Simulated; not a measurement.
**BaZrO3: what the settings do to the optical spectrum**

Aim: to see which settings the spectrum of BaZrO3 depends on, and what each costs.

Method: DFT, PBE, plane-wave PAW, default files, scalar-relativistic, independent-particle optical response without local fields.

Most raw output is cut from this account.

### 1. The structure

Symmetry: Pm-3m, No. 221, cubic system. Conventional cell: a = 4.191 Å, b = 4.191 Å, c = 4.191 Å, α = 90.00°, β = 90.00°, γ = 90.00°. Nearest to Ba lie 12 O at 2.96 Å. Nearest to Zr lie 6 O at 2.10 Å. Nearest to O lie 2 Zr at 2.10 Å and 4 Ba at 2.96 Å. Farther neighbours and most contacts between anions are not listed.

### 2. Spectrum

The spectrum is a sum over vertical transitions between filled and empty bands at the fixed density, so many empty bands are needed.

Input file input.yaml:

```yaml
crystal:
  lattice:
    - [4.19134, 0.0, 0.0]
    - [0.0, 4.19134, 0.0]
    - [0.0, 0.0, 4.19134]
  atoms:
    - { symbol: Ba, position: [0.0, 0.0, 0.0] }
    - { symbol: Zr, position: [0.5, 0.5, 0.5] }
    - { symbol: O, position: [0.5, 0.5, 0.0] }
    - { symbol: O, position: [0.5, 0.0, 0.5] }
    - { symbol: O, position: [0.0, 0.5, 0.5] }
kpoints:
  mp_grid: { grid: [5, 5, 5] }
scf:
  occupations: { method: fixed }
hamiltonian:
  xc: pbe
  pseudopotentials: { kind: paw }
output:
  optics:
    e_range: [0, 25]
    de: 0.05
    sigma: 0.1
    nscf_kmesh: { grid: [6, 6, 6] }
    bands: auto
```

Command:

```sh
$ dft run input.yaml --threads 2 --pin off --max-ram 5120MiB --backend cpu --events-out ev --progress --plain --runs-dir out
```

It took 49 s on 2 threads of Arm Neoverse V1, shared host; peak memory 0.93 GiB; 96 s of CPU time.

Read-outs, printed or worked out from the files:

| Property | Result |
| --- | --- |
| electronic dielectric constant ε∞, mean over x, y and z (by symmetry where fewer were run) | 4.986 |
| absorption onset, first axis (α over 10⁴ cm⁻¹, or the direct gap if that lies higher) | 3.490 eV |
| main peak of Im epsilon, first axis | 6.288 eV |
| photocurrent from vertical transitions in a film 500 nm thick on a perfect mirror (two passes), AM1.5G, no front reflection, all carriers collected | 0.4452 mA/cm² |
| least direct gap on the mesh | 3.435 eV |
| bands summed | 89 |
| spectra valid up to | 42.44 eV |
| program's estimate of the k-sum error in Im epsilon | 0.08 % |
| electrons in the f-sum | 32.66 |

The Im ε, any direction has structure finer than the step of the table below, so its rows give means over 0.5 eV, whole bins alone (the curve runs from 0 to 25 eV). Peaks (eV: height): 6.30: 9.44, 8.00: 8.03, 9.40: 7.19, 19.00: 4.70.

The Im ε, any direction by photon energy; means over each step:

| photon energy (eV) | Im ε, any direction |
| --- | --- |
| 3.0 | 2.2e-5 |
| 3.5 | 0.189 |
| 4.0 | 0.960 |
| 4.5 | 2.32 |
| 5.0 | 3.60 |
| 5.5 | 4.89 |
| 6.0 | 6.70 |
| 6.5 | 6.71 |
| 7.0 | 2.80 |
| 7.5 | 3.69 |
| 8.0 | 7.22 |
| 8.5 | 4.58 |
| 9.0 | 5.02 |
| 9.5 | 6.83 |
| 10.0 | 5.58 |
| 10.5 | 3.97 |
| 11.0 | 2.64 |
| 11.5 | 2.05 |
| 12.0 | 1.27 |
| 12.5 | 1.17 |
| 13.0 | 0.907 |
| 13.5 | 0.777 |
| 14.0 | 0.993 |
| 14.5 | 0.701 |
| 15.0 | 0.663 |
| 15.5 | 1.14 |
| 16.0 | 1.96 |
| 16.5 | 2.36 |
| 17.0 | 2.83 |
| 17.5 | 3.51 |
| 18.0 | 3.58 |
| 18.5 | 3.56 |
| 19.0 | 3.87 |
| 19.5 | 1.93 |
| 20.0 | 1.32 |
| 20.5 | 1.47 |
| 21.0 | 1.74 |
| 21.5 | 1.22 |
| 22.0 | 1.04 |
| 22.5 | 0.759 |
| 23.0 | 0.634 |
| 23.5 | 0.584 |
| 24.0 | 0.450 |
| 24.5 | 0.542 |

### 3. Coarser mesh, 2×2×2

The spectrum is a sum over the zone, so the mesh is the first thing to converge.

input.yaml: that of step 2 with these lines changed.

```diff
@@ -23,3 +23,3 @@
     sigma: 0.1
-    nscf_kmesh: { grid: [6, 6, 6] }
+    nscf_kmesh: { grid: [2, 2, 2] }
     bands: auto
```

It took 27 s on 2 threads; peak memory 0.66 GiB; 52 s of CPU time.

Read-outs, printed or worked out from the files:

| Property | Result |
| --- | --- |
| electronic dielectric constant ε∞, mean over x, y and z (by symmetry where fewer were run) | 4.990 |
| absorption onset, first axis (α over 10⁴ cm⁻¹, or the direct gap if that lies higher) | 3.481 eV |
| main peak of Im epsilon, first axis | 6.285 eV |
| photocurrent from vertical transitions in a film 500 nm thick on a perfect mirror (two passes), AM1.5G, no front reflection, all carriers collected | 0.4512 mA/cm² |
| bands summed | 108 |
| spectra valid up to | 48.42 eV |
| program's estimate of the k-sum error in Im epsilon | 0.99 % |
| electrons in the f-sum | 34.13 |

The Im ε has structure finer than the step of the table below, so its rows give means over 1 eV, whole bins alone (the curve runs from 0 to 25 eV). Peaks (eV: height): base run 6.3: 9.44, 8.0: 8.03, 9.4: 7.19, 19.0: 4.70; coarser mesh, 2×2×2 6.3: 9.37, 8.0: 7.86, 9.4: 7.20, 19.0: 4.71.

The runs together. Table of Im ε by photon energy; means over each step:

| photon energy (eV) | base run | coarser mesh, 2×2×2 |
| --- | --- | --- |
| 2 | 0 | 0 |
| 3 | 0.0113 | 0.0125 |
| 4 | 1.05 | 1.05 |
| 5 | 3.62 | 3.63 |
| 6 | 6.78 | 6.77 |
| 7 | 3.37 | 3.38 |
| 8 | 5.89 | 5.85 |
| 9 | 5.38 | 5.44 |
| 10 | 5.56 | 5.55 |
| 11 | 2.76 | 2.75 |
| 12 | 1.39 | 1.40 |
| 13 | 0.927 | 0.931 |
| 14 | 0.902 | 0.893 |
| 15 | 0.730 | 0.737 |
| 16 | 1.86 | 1.85 |
| 17 | 2.85 | 2.87 |
| 18 | 3.68 | 3.69 |
| 19 | 3.34 | 3.34 |
| 20 | 1.39 | 1.40 |
| 21 | 1.59 | 1.59 |
| 22 | 1.03 | 1.03 |
| 23 | 0.638 | 0.637 |
| 24 | 0.491 | 0.495 |

ε∞ stays at 4.99, the least direct gap stays at 3.43 eV, the onset goes from 3.49 to 3.48 eV and the main peak hardly moves (6.288 to 6.285 eV), in 55 % of the base run's time.

### 4. Functional r2SCAN

Against step 2, at the same geometry, the functional and the cutoff change.

One rung up from the GGA: a meta-GGA.

This step: DFT, r2SCAN, plane-wave PAW, default files, scalar-relativistic, independent-particle optical response without local fields.

input.yaml: that of step 3 with these lines changed.

```diff
@@ -16,3 +16,3 @@
 hamiltonian:
-  xc: pbe
+  xc: r2scan
   pseudopotentials: { kind: paw }
@@ -23,3 +23,3 @@
     sigma: 0.1
-    nscf_kmesh: { grid: [2, 2, 2] }
+    nscf_kmesh: { grid: [6, 6, 6] }
     bands: auto
```

Total energies of two functionals don't compare. The cutoff isn't typed and follows the default for these files.

Run time: 64 s. Hardware: 2 threads; peak memory 1.1 GiB; 2.1 min of CPU time.

Read-outs, printed or worked out from the files:

| Item | Value |
| --- | --- |
| electronic dielectric constant ε∞, mean over x, y and z (by symmetry where fewer were run) | 4.492 |
| absorption onset, first axis (α over 10⁴ cm⁻¹, or the direct gap if that lies higher) | 4.027 eV |
| main peak of Im epsilon, first axis | 6.855 eV |
| least direct gap on the mesh | 3.973 eV |
| bands summed | 89 |
| spectra valid up to | 44.30 eV |
| program's estimate of the k-sum error in Im epsilon | 0.08 % |
| electrons in the f-sum | 34.15 |

The Im ε has structure finer than the step of the table below, so its rows give means over 0.5 eV, whole bins alone (the curve runs from 0 to 25 eV). Peaks (eV: height): base run 6.30: 9.44, 8.00: 8.03, 9.40: 7.19, 19.00: 4.70; functional r2SCAN 6.85: 8.54, 8.65: 7.72, 10.00: 6.87, 19.90: 4.82.

The runs together. Im ε against photon energy; means over each step:

```csv
photon energy (eV),base run,functional r2SCAN
3.0,2.2e-5,0
3.5,0.189,0
4.0,0.960,0.128
4.5,2.32,0.755
5.0,3.60,1.95
5.5,4.89,3.16
6.0,6.70,4.33
6.5,6.71,5.58
7.0,2.80,6.54
7.5,3.69,2.49
8.0,7.22,2.67
8.5,4.58,6.50
9.0,5.02,4.93
9.5,6.83,4.35
10.0,5.58,6.35
10.5,3.97,5.46
11.0,2.64,4.14
11.5,2.05,2.79
12.0,1.27,2.12
12.5,1.17,1.53
13.0,0.907,0.999
13.5,0.777,1.02
14.0,0.993,0.710
14.5,0.701,0.724
15.0,0.663,0.909
15.5,1.14,0.697
16.0,1.96,0.765
16.5,2.36,1.22
17.0,2.83,1.98
17.5,3.51,2.28
18.0,3.58,2.79
18.5,3.56,3.63
19.0,3.87,3.58
19.5,1.93,3.51
20.0,1.32,3.75
20.5,1.47,1.78
21.0,1.74,1.19
21.5,1.22,1.21
22.0,1.04,1.58
22.5,0.759,1.34
23.0,0.634,1.11
23.5,0.584,0.898
24.0,0.450,0.651
24.5,0.542,0.650
```

ε∞ goes from 4.99 to 4.49, the least direct gap goes from 3.43 to 3.97 eV, the onset goes from 3.49 to 4.03 eV and the main peak goes from 6.29 to 6.86 eV, at 1.3 times the base run's time.

### 5. Static response on the run's mesh, 4×4×4

A static field by perturbation theory: the induced potential is included, and the Born charges come with it.

This step: DFT, PBE, plane-wave PAW, default files, scalar-relativistic, static field response by perturbation theory with local fields.

input.yaml, the sections that differ from step 4:

```yaml
kpoints:
  mp_grid: { grid: [4, 4, 4] }
hamiltonian:
  xc: pbe
  pseudopotentials: { kind: paw }
dielectric:
  field_mesh: kpoints
# crystal, scf: as in step 4
# output: removed
```

Run time: 6.8 s. Hardware: 2 threads; peak memory 0.44 GiB; 13 s of CPU time.

Read-outs, printed or worked out from the files:

| Property | Result |
| --- | --- |
| electronic dielectric constant ε∞, mean over x, y and z (by symmetry where fewer were run) | 4.828 |

ε∞ with local fields:

```
4.83 0.00 0.00
0.00 4.83 0.00
0.00 0.00 4.83
```

Diagonal elements. Born, by row:

```csv
atom,Z*xx (e),Z*yy (e),Z*zz (e)
Ba1,2.756,2.756,2.756
Zr2,6.14,6.14,6.14
O3,-2.026,-2.026,-4.843
O4,-2.026,-4.843,-2.026
O5,-4.843,-2.026,-2.026
```

Mean Born charges are Ba +2.76, Zr +6.14 and O -2.97, against formal valences of +2, +4 and -2. That of Zr exceeds its valence by 53 %, the mark of charge moving along hybridised bonds as the atoms shift.

### 6. Sum at the mesh points, shifted, 6×6×6

How good is the plain sum over mesh points?

This step: DFT, PBE, plane-wave PAW, default files, scalar-relativistic, independent-particle optical response without local fields.

input.yaml, the sections that differ from step 5:

```yaml
kpoints:
  mp_grid: { grid: [5, 5, 5] }
output:
  optics:
    e_range: [0, 25]
    de: 0.05
    sigma: 0.1
    nscf_kmesh: { grid: [6, 6, 6], shift: [0.5, 0.5, 0.5] }
    kdotp_interpolation: "off"
    bands: auto
# crystal, scf, hamiltonian: as in step 5
# dielectric: removed
```

The job ended after 7.3 s (2 threads; peak memory 0.36 GiB; 14 s of CPU time).

This step gave:

```
electronic dielectric constant ε∞, mean over x, y and z (by symmetry where fewer were run) : 4.978
least direct gap on the mesh                                                               : 3.930 eV
bands summed                                                                               : 87
spectra valid up to                                                                        : 42.44 eV
electrons in the f-sum                                                                     : 32.46
```

The sum runs over mesh points 0.25 Å⁻¹ apart with no interpolation, so peaks are partly noise of the mesh and static values carry its error.

The Im ε has structure finer than the step of the table below, so its rows give means over 1 eV, whole bins alone (the curve runs from 0 to 25 eV). Peaks (eV: height): base run 6.3: 9.44, 8.0: 8.03, 9.4: 7.19, 19.0: 4.70; sum at the mesh points, shifted, 6×6×6 5.5: 11.9, 6.4: 8.87, 6.8: 7.03, 7.8: 8.98, 8.3: 10.7, 8.8: 6.48, 9.5: 8.88.

The runs together. Im ε against photon energy; means over each step:

```
photon energy (eV)  base run  sum at the mesh points, shifted, 6×6×6
                 2         0                                       0
                 3    0.0113                                       0
                 4      1.05                                    1.30
                 5      3.62                                    3.26
                 6      6.78                                    6.73
                 7      3.37                                    3.27
                 8      5.89                                    6.37
                 9      5.38                                    4.89
                10      5.56                                    5.98
                11      2.76                                    2.43
                12      1.39                                    1.50
                13     0.927                                   0.990
                14     0.902                                   0.857
                15     0.730                                   0.807
                16      1.86                                    1.80
                17      2.85                                    2.83
                18      3.68                                    3.76
                19      3.34                                    3.27
                20      1.39                                    1.38
                21      1.59                                    1.63
                22      1.03                                   0.931
                23     0.638                                   0.761
                24     0.491                                   0.386
```

ε∞ hardly moves (4.986 to 4.978) and the least direct gap goes from 3.43 to 3.93 eV, in 15 % of the base run's time.

### 7. Static response, LDA

Perturbation theory gives the static response with local fields and the functional's kernel, and it needs no empty bands.

This step: DFT, LDA, plane-wave PAW, default files, scalar-relativistic, static field response by perturbation theory with local fields.

input.yaml, the sections that differ from step 6:

```yaml
hamiltonian:
  xc: lda
  pseudopotentials: { kind: paw }
dielectric: {}
# crystal, kpoints, scf: as in step 6
# output: removed
```

It took 20 s on 2 threads; peak memory 0.49 GiB.

Numbers from this step:

| Property | Result |
| --- | --- |
| electronic dielectric constant ε∞, mean over x, y and z (by symmetry where fewer were run) | 4.910 |

ε∞ with local fields:

```
4.91 0.00 0.00
0.00 4.91 0.00
0.00 0.00 4.91
```

Diagonal elements. Born, by row:

| atom | Z*xx (e) | Z*yy (e) | Z*zz (e) |
| --- | --- | --- | --- |
| Ba1 | 2.732 | 2.732 | 2.732 |
| Zr2 | 6.089 | 6.089 | 6.089 |
| O3 | -2.014 | -2.014 | -4.792 |
| O4 | -2.014 | -4.792 | -2.014 |
| O5 | -4.792 | -2.014 | -2.014 |

The ε∞ with local fields is isotropic, 4.91.

### 8. Cost and result

Missteps, static runs and runs along another axis are left out of this table.

Times are for 2 threads of Arm Neoverse V1, shared host. The series side by side:

```
no.                                                       run  electronic dielectric constant ε∞, mean over x, y and z (by symmetry where fewer were run)  least direct gap on the mesh (eV)   time  memory (GiB)
  1                                                  spectrum                                                                                       4.986                              3.435   49 s          0.93
  2                                       coarser mesh, 2×2×2                                                                                       4.990                              3.435   27 s          0.66
  3                                         functional r2SCAN                                                                                       4.492                              3.973   64 s           1.1
  4  sum at the mesh points, shifted, 6×6×6 (k not converged)                                                                                       4.978                              3.930  7.3 s          0.36
```

### 9. Outcome

```
electronic dielectric constant ε∞, mean over x, y and z (by symmetry where fewer were run) (independent particles)                                  : 4.99
absorption onset, first axis (α over 10⁴ cm⁻¹, or the direct gap if that lies higher)                                                               : 3.49 eV
main peak of Im epsilon, first axis                                                                                                                 : 6.29 eV
photocurrent from vertical transitions in a film 500 nm thick on a perfect mirror (two passes), AM1.5G, no front reflection, all carriers collected : 0.445 mA/cm²
electronic dielectric constant ε∞, mean over x, y and z (by symmetry where fewer were run) (static response on the run's mesh, 4×4×4)               : 4.83
electronic dielectric constant ε∞, mean over x, y and z (by symmetry where fewer were run) (static response, LDA)                                   : 4.91
```

**Reading.** ε∞ moves most in “functional r2SCAN” (-10 %). It changes by under 1 % in “sum at the mesh points, shifted, 6×6×6” and “coarser mesh, 2×2×2”. The absorption coefficient passes 10⁴ cm⁻¹ at 3.49 eV, in the ultraviolet, so the visible is passed. With local fields and the functional's kernel the static response is 4.83 against 4.99 for independent particles (-3 %). Across the runs of step 8 the electronic dielectric constant ε∞, mean over x, y and z (by symmetry where fewer were run) runs from 4.49 (functional r2SCAN) to 4.99 (coarser mesh, 2×2×2), while the wall time spans a factor of 8.7. In the base spectrum excitons and phonon-assisted transitions are missing, and so are local fields; PBE gaps are as a rule too small, which pulls the onset down and ε∞ up. In the base run ε includes the program's bounded estimate of what the bands above those summed add. Spin-orbit coupling is left out although heavy atoms are present.

[Logs are printed without paths, hosts, clocks, repeated set-up lines and the standing remarks that a program may print on its own settings, such as how far it seeks lower states.]

[Hosts, paths, dates, database ids (printed as entryN), source tags and the programs' standing remarks are cut or masked in the printed files.]
